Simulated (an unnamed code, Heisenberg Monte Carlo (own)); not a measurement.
# FeO (Wuestite): the spin model worked by hand

Task: from a short table of exchange couplings for FeO (Wuestite), derive the molecular field and what follows from it.

Calculated with the unnamed code; PBE with U = 4.5 eV on Fe d; plane-wave spin-polarised DFT, collinear, PAW, exchange couplings from one run's states; PAW set soft_1.

The database entry behind the starting cell differs from later determinations by our own check (inexact against later determinations), so it need not match the best structure at ambient conditions.

## 1. The structure

It takes space group Fm-3m (No. 225, cubic). The conventional cell has a = 4.311 Å, b = 4.311 Å, c = 4.311 Å, α = 90.00°, β = 90.00°, γ = 90.00°. Nearest to Fe lie 6 O at 2.16 Å. O has 6 Fe at 2.16 Å nearest. Farther neighbours and most contacts between anions are not listed.

Coordinates:

```cif
data_structure
_symmetry_space_group_name_H-M 'P 1'
_symmetry_Int_Tables_number 1
_cell_length_a 3.0482
_cell_length_b 3.0482
_cell_length_c 6.0964
_cell_angle_alpha 60.000
_cell_angle_beta 60.000
_cell_angle_gamma 60.000
_cell_volume 40.05
loop_
_atom_site_label
_atom_site_type_symbol
_atom_site_fract_x
_atom_site_fract_y
_atom_site_fract_z
_atom_site_occupancy
Fe1 Fe 0.00000 0.00000 0.00000 1
Fe2 Fe 0.00000 0.00000 0.50000 1
O3 O 0.50000 0.50000 0.25000 1
O4 O 0.50000 0.50000 0.75000 1
```

## 2. The couplings

input.yaml reads:

```yaml
crystal:
  lattice:
    - [0.0, 2.1554, 2.1554]
    - [2.1554, 0.0, 2.1554]
    - [4.3108, 4.3108, 0.0]
  atoms:
    - { symbol: Fe, position: [0.0, 0.0, 0.0], spin: 3.4 }
    - { symbol: Fe, position: [0.0, 0.0, 0.5], spin: -3.4 }
    - { symbol: O, position: [0.5, 0.5, 0.25] }
    - { symbol: O, position: [0.5, 0.5, 0.75] }
magnetization:
  spin_polarized: true
kpoints:
  mp_grid: { grid: [10, 10, 5] }
  band_path:
    path:
      - [0.0, 0.0, 0.0]
      - [0.0, 0.0, -0.5]
      - [0.3125, 0.625, 0.125]
      - [0.3125, 0.6875, 0.5]
      - [0.5, 0.5, 0.5]
      - [0.0, 0.0, 0.0]
      - [0.34375, 0.6875, 0.6875]
    npoints: 11
hamiltonian:
  xc: pbe
  hubbard:
    sites: [{ species: Fe, l: d, u_eff: 4.5, starting_ns: occupation_matrices }]
    projectors: ortho-atomic
  pseudopotentials: { kind: paw, paw: { folder: soft_1 } }
scf:
  occupations: { method: fermi_dirac, width: 0.05 }
  lower_state_search: "off"
output:
  write_bands: true
  eigenstates:
    nscf_kmesh: { grid: [14, 14, 7] }
    top_band: c44
    exchange_couplings: { magnetic: [{ species: Fe }] }
checkpoint:
  read: ground.run
```

On the command line:

```sh
> dft run input.yaml --threads 4 --pin off --max-ram 8192MiB --backend cpu --events-out ev --progress --plain --runs-dir out
```

Numbers of over 12 decimals in the logs are rounded to 6 here.

Log:

```text
[...]
k-point 1 ↑: bands = [... 18 lower, 10.8503, 12.1187, 12.1261, 12.6231, 15.7421, 16.5956, 16.6691, 17.4638, ... 5 higher]
  k-point 2 ↑: bands = [... 18 lower, 10.6868, 12.3394, 12.5142, 12.6519, 16.4910, 16.6436, 17.1139, 17.3435, ... 5 higher]
  k-point 140 ↓: bands = [... 18 lower, 11.0900, 11.9347, 12.1572, 13.0315, 15.9655, 17.3380, 17.5808, 18.0442, ... 5 higher]
Occupation matrices written to <dir>
[key lines of the parts left out:]
SCF converged after 15 iterations
Magnetization: 0.0000 μB (22.0000 up, 22.0000 down)
Free energy (F): -10091.816704 eV
Fermi energy:    14.131662 eV
```

Wall time 27 min (4 threads of Intel Xeon Platinum 8488C (Sapphire Rapids), shared host); peak memory 2.3 GiB.

This run about the antiferromagnetic state, at constrained moments, gave the couplings below. The convention is E = −Σ J_ij e_i·e_j over ordered pairs of unit vectors, so every pair counts twice and J > 0 favours parallel moments. The Fe atoms that carry the moments see the same couplings, so one of them stands for all; s is +1 for neighbours whose moment is parallel in this state and −1 for opposed ones.

```tsv
distance (Å)	neighbours z	s	J (meV)
3.05	4	+1	1.21
3.05	2	+1	-2.36
3.05	4	-1	0.716
3.05	2	-1	-2.59
4.31	2	-1	-4.16
4.31	4	-1	-4.73
```

Shells beyond 4.31 Å are left out: from this cut on the running sum stays, over the next shells, within 2.5 % of the sum out to 9.1 Å, so closeness to the program's value is partly built in; the exercise shows the formula.

## 3. Mean-field temperature

In mean field each spin sees h = 2 J₀ m along its own direction, with J₀ = Σ z s J (the 2 comes from counting each pair twice). For classical unit spins m = coth x − 1/x with x = h/k_BT, which is x/3 for small x, so order sets in at k_BT = 2 J₀/3.

| distance (Å) | z × s × J | term (meV) | running J₀ (meV) | 2 J₀/3k_B (K) |
| --- | --- | --- | --- | --- |
| 3.05 | 4 × (+1) × (1.21) | 4.84 | 4.84 | 37.4 |
| 3.05 | 2 × (+1) × (-2.36) | -4.72 | 0.120 | 0.928 |
| 3.05 | 4 × (-1) × (0.716) | -2.86 | -2.74 | -21.2 |
| 3.05 | 2 × (-1) × (-2.59) | 5.18 | 2.44 | 18.8 |
| 4.31 | 2 × (-1) × (-4.16) | 8.32 | 10.8 | 83.2 |
| 4.31 | 4 × (-1) × (-4.73) | 18.9 | 29.7 | 230 |

With k_B = 0.08617 meV/K: T = 2 × 29.68 / (3 × 0.08617) = 230 K. The program, summing all shells, gives 226 K.

## 4. A check against total energies

The energy of a collinear order is −Σ z s J a spin, with the signs s of that order. Summed by program over every pair out to 9.1 Å, against the free energies of self-consistent runs at a smearing of 0.05 eV (meV a magnetic atom, above «antiferro q=(0,0,1/2) +−»; q in fractions of the reciprocal vectors of the smallest cell; some runs did not keep their typed orbital occupations):

| typed order | from the couplings | self-consistent | largest moment (μB) |
| --- | --- | --- | --- |
| antiferro q=(0,1/2,1/2) +− | 46.7 | 53.0 | 3.47 |
| ferro + | 60.5 | 57.9 | 3.49 |

## 5. Outcome

| Property | Result |
| --- | --- |
| J₀ from the table | 29.7 meV |
| mean-field temperature by hand | 230 K |
| mean-field temperature of the program | 226 K |

What this shows: The table gives J₀ = 29.7 meV and a mean-field temperature of 230 K, 1.4 % from the program's value. Summed by distance, the neighbours at 4.31 Å support the order most, with 27.2 meV. The negative terms, 2 of 6, work against the order and lower J₀ by 7.58 meV together. The couplings miss the energies of the other orders by up to 12 %; leaving out the last 1 Å of pairs moves the sums by up to 0.0928 meV. Fluctuations lower the estimate: 171 K by Tyablikov, 165 K by Monte Carlo (own code), smoothed heat-capacity peak and 181 K by its susceptibility peak, against 226 K in mean field.

**Limits.** This exercise is set only for crystals whose listed pairs give the program's mean-field value within 4 %, so that agreement is no test of the method. Temperatures are for classical spins of fixed length. The cell is a database entry; whether it is the phase that this substance takes at low temperature was not checked, so the results belong to this structure alone. The program's own search for lower states was off in the run that this rests on.

[Logs and program files are shortened in this print: banners, set-up blocks, solver, clock and traceback lines can be left out without a mark of their own.]

[Logs are printed without paths, hosts, clocks, repeated set-up lines and the standing remarks that a program may print on its own settings, such as how far it seeks lower states.]

[Hosts, paths, dates, database ids (printed as entryN), source tags and the programs' standing remarks are cut or masked in the printed files.]

[Where a cell is said to come from a database of computed structures, the database is the Materials Project.]
